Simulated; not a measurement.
# Monolayer H-TaSe2: surface electronic structure, part 3 of 3

How far below the vacuum do the levels of monolayer H-TaSe2 lie, and where along the normal do they sit? The plain 1×1 cell leaves out the charge-density wave that the real sheet forms. Spin–orbit coupling is left out of the bands unless a step names it.

From the literature, measured:
- Band energy, first non-dispersive CDW state, below Fermi level: 0.3 eV (ARPES; MBE monolayer on bilayer graphene; Weak non-dispersive feature seen near graphene K point, overlapping graphene pi bands; charge-density-wave phase on a substrate.). “Controlling structure and interfacial interaction of monolayer TaSe2 on bilayer graphene”, 2024, arxiv:2407.19207.
- Band energy, lower non-dispersive band, below Fermi level: 0.9 eV (ARPES; MBE-grown monolayer on bilayer graphene; 10 K; Weak non-dispersive state, seen in the graphene K-point spectrum and overlapping graphene pi bands; charge density wave phase). “Controlling structure and interfacial interaction of monolayer TaSe2 on bilayer graphene”, 2024, pmc:11018566.

DFT, LDA, plane-wave PAW, default files, scalar-relativistic.

So far, work function, upper face (eV): step 3 (relaxation) 5.60.

## 4. Layer-resolved bands, DOS and potential (continued)

Regions along c: top from 10.4 to 14.8 Å, middle from 8.3 to 10.0 Å.

States with weight above 0.08 nearest the zero at K of the zone, within the window kept, -5.8 to 3.0 eV (levels that the program groups as degenerate share a row):

```
E (eV)  weight, total  weight, top  weight, middle  spin
 -3.30           1.00         0.24            0.43  down
 -3.30           1.00         0.24            0.43    up
 -2.81           1.00         0.39            0.07  down
 -2.81           1.00         0.39            0.07    up
 -1.77           1.00         0.28            0.29  down
 -1.77           1.00         0.28            0.29    up
  0.71           1.00         0.10            0.73  down
  0.71           1.00         0.10            0.73    up
  2.41           1.00         0.04            0.79  down
  2.41           1.00         0.04            0.79    up
```

States with weight above 0.08 nearest the zero at Γ of the zone, within the window kept, -5.8 to 3.0 eV (levels that the program groups as degenerate share a row):

```
E (eV)  weight, total  weight, top  weight, middle  spin
 -5.69           1.00         0.22            0.49  down
 -5.69           1.00         0.22            0.49    up
 -1.87           2.00         0.26            1.18  down
 -1.87           2.00         0.26            1.18    up
 -1.72           1.00         0.32            0.17  down
 -1.72           1.00         0.32            0.17    up
 -0.70           2.00         0.42            0.71  down
 -0.70           2.00         0.42            0.71    up
  0.57           1.00         0.20            0.40  down
  0.57           1.00         0.20            0.40    up
```

States with weight above 0.08 nearest the zero at M of the zone, within the window kept, -5.8 to 3.0 eV (levels that the program groups as degenerate share a row):

```
E (eV)  weight, total  weight, top  weight, middle  spin
 -3.69           1.00         0.23            0.44  down
 -3.69           1.00         0.23            0.44    up
 -2.50           1.00         0.23            0.32  down
 -2.50           1.00         0.23            0.32    up
 -1.60           1.00         0.31            0.24  down
 -1.60           1.00         0.31            0.24    up
 -0.70           1.00         0.33            0.15  down
 -0.70           1.00         0.33            0.15    up
 -0.38           1.00         0.14            0.56  down
 -0.38           1.00         0.14            0.56    up
```

The largest force component on a free atom is 0.108 eV/Å. The relaxation held a dispersion term that this run leaves out, so the two needn't agree; the term doesn't enter the levels. The starting moments died away, so the state found is non-magnetic. At the Fermi level the DOS is 2.54 states/eV a cell, and on the broadened curves Ta 5d holds 69 % of the total there.

## 5. A slab without images along the normal

Cutting the Coulomb interaction along the normal removes the images by another route.

input.yaml

```yaml
crystal:
  lattice:
    - [3.3612933749, 3.0e-10, 0.0]
    - [-1.6806466877, 2.9109654521, 0.0]
    - [0.0, 0.0, 18.3302199648]
  atoms:
    - { symbol: Se, position: [0.0, 0.0, 0.5907129791] }
    - { symbol: Ta, position: [0.6666666667, 0.3333333333, 0.5000098444], spin: -0.6 }
    - { symbol: Se, position: [0.0, 0.0, 0.4093068655] }
  periodic: [true, true, false]
magnetization:
  spin_polarized: true
kpoints:
  mp_grid: { grid: [12, 12, 1] }
scf:
  occupations: { method: fermi_dirac, width: 0.05 }
  n_extra_bands: 8
hamiltonian:
  xc: lda
  pseudopotentials: { kind: paw }
output:
  forces: true
  write_potential: true
  volumetric_format: []
  dos:
    projected: true
    de: 0.05
    e_range: [-30, 12]
    method: { smearing: { sigma: 0.15, scheme: gaussian } }
```

Command:

```
> dft run input.yaml --threads 2 --pin off --max-ram 4096MiB --backend cpu --events-out ev --progress --plain --runs-dir out
```

Elapsed: 25 s, on 2 threads of Arm Neoverse V2, shared host; peak memory 0.63 GiB.

Numbers from this step:

```yaml
free_energy: -20451.4789 eV
fermi_energy: -5.601 eV
```

The DOS has structure finer than the step of the table below, so its rows give means over 1 eV, whole bins alone (the curve runs from -16.2 to 5.92 eV). Peaks (eV: height): total -12.4: 4.64, -2.8: 3.78, -1.5: 5.22, 3.2: 5.00; Se 4p -4.6: 1.64, -3.7: 2.24, -2.8: 2.69, -1.5: 3.82; Ta 5d -1.4: 1.19, -0.1: 1.85, 3.3: 3.18, 5.0: 1.49; Se 4s -12.4: 3.90; Ta 6s -13.7: 0.187, -13.3: 0.169, -5.0: 0.214, 5.4: 0.389.

* holds the states left over by the projection beside any projected weight of its own. Table of DOS by E, zero at the Fermi level; means over each step; values in states/eV/cell:

```
E (eV)    total   Se 4p    Ta 5d    Se 4s    Ta 6s   Ta 6p*
   -15  0.00268  4.7e-5   4.5e-6  0.00167   9.5e-4   1.7e-6
   -14    0.479  0.0158  0.00516    0.318    0.137  0.00223
   -13     1.93  0.0583    0.130     1.60    0.117   0.0192
   -12     1.59  0.0206    0.217     1.33   0.0112  0.00859
   -11        0       0        0        0        0        0
   -10        0       0        0        0        0        0
    -9        0       0        0        0        0        0
    -8        0       0        0        0        0        0
    -7        0       0        0        0        0        0
    -6    0.371   0.234   0.0693   0.0167   0.0455  0.00586
    -5     2.07    1.29    0.522   0.0741    0.154   0.0314
    -4     2.44    1.60    0.577    0.130   0.0926   0.0481
    -3     2.11    1.46    0.564   0.0409   0.0182   0.0367
    -2     2.48    1.65    0.735   0.0387   0.0106   0.0407
    -1     2.60    1.96    0.539   0.0310   0.0103   0.0587
     0     1.75   0.454     1.20   0.0188   0.0250   0.0505
     1    0.172  0.0404    0.124  0.00135  0.00124  0.00508
     2    0.139  0.0441   0.0810  0.00130  0.00403  0.00826
     3     3.28   0.945     2.07   0.0535   0.0526    0.161
     4     2.84   0.741     1.73   0.0867   0.0544    0.225
     5     2.15   0.698    0.824   0.0719    0.185    0.369
```

From the Fermi level. Table of planar mean, electrostatic potential by z:

```
z (Å)  planar mean, electrostatic potential (eV)
    0                                       5.60
    1                                       5.60
    2                                       5.60
    3                                       5.60
    4                                       5.60
    5                                       5.57
    6                                       5.04
    7                                      -2.49
    8                                      -5.05
    9                                      -14.6
   10                                      -5.84
   11                                      -3.80
   12                                       4.06
   13                                       5.53
   14                                       5.60
   15                                       5.60
   16                                       5.60
   17                                       5.60
   18                                       5.60
   19                                       5.60
   20                                       5.60
   21                                       5.60
   22                                       5.60
   23                                       5.60
   24                                       5.60
   25                                       5.60
   26                                       5.60
   27                                       5.60
   28                                       5.60
   29                                       5.60
   30                                       5.60
```

The two runs compared:

```
                      quantity  this run  base run  difference
work function, upper face (eV)    5.6012    5.6011      1.0e-4
work function, lower face (eV)    5.6012    5.6011      1.0e-4
```

The work function move by 0.00 eV at most against the base run, so this change doesn't matter for them.

## 6. Another try

In this try the input is made faulty on purpose, to show what that does.

This step: DFT, LDA, plane-wave PAW, default files, scalar-relativistic; changed: kpoints.KSPACING = 400, scf.max_iter = 50.

Changes to input.yaml since step 5:

```diff
@@ -9,3 +9,2 @@
     - { symbol: Se, position: [0.0, 0.0, 0.4093068655] }
-  periodic: [true, true, false]
 magnetization:
@@ -14,2 +13,3 @@
   mp_grid: { grid: [12, 12, 1] }
+  KSPACING: 400
 scf:
@@ -17,2 +17,3 @@
   n_extra_bands: 8
+  max_iter: 50
 hamiltonian:
```

It took 0.02 s on 2 threads; peak memory 0.02 GiB.

The run ended with an error.

The program's message: “Error: YAML parse error: error: line 14 column 3: unknown field `KSPACING`, expected one of mp_grid, list, band_path, initial_grid, further_shifts”

The change that led to it: kpoints.KSPACING = 400.

## 7. Results

```json
{"work function": "5.60 eV"}
```

**Reading.** The Fermi level of monolayer H-TaSe2 lies 5.60 eV below the vacuum. At 1486.7 eV the valence spectrum has its highest listed peaks within 13 eV at 1.4 eV (Se 4p), 2.6 eV (Se 4p), 3.8 eV (Se 4p), 4.7 eV (Se 4p) and 12.5 eV (Se 4s). The shell named is the one with most of the intensity, cross sections included, not always the one with most states there. In the main run, from 1486.7 eV towards hard X-rays the Se 4s share grows by 16 points, as its cross section falls more slowly with photon energy than those of the shells it gains on. With Coulomb interaction cut along the normal, the work function stays within 0.02 eV. No difference from the measured values is worked out, since they weren't matched one to one with these outputs. This material forms a charge-density wave below an ordering temperature, which the 1×1 cell can't hold. Small or evenly spaced maxima in the DOS and spectra can be ripples of the k-mesh. Spin–orbit coupling is left out, which matters for the heavy atoms here.

[Logs are printed without paths, hosts, clocks, repeated set-up lines and the standing remarks that a program may print on its own settings, such as how far it seeks lower states.]

[Hosts, paths, dates, database ids (printed as entryN), source tags and the programs' standing remarks are cut or masked in the printed files.]

[Maps of the electrostatic potential energy from the program leave out the sawtooth potential of an applied field or a dipole correction, so their vacuum need not be flat; work functions include it.]
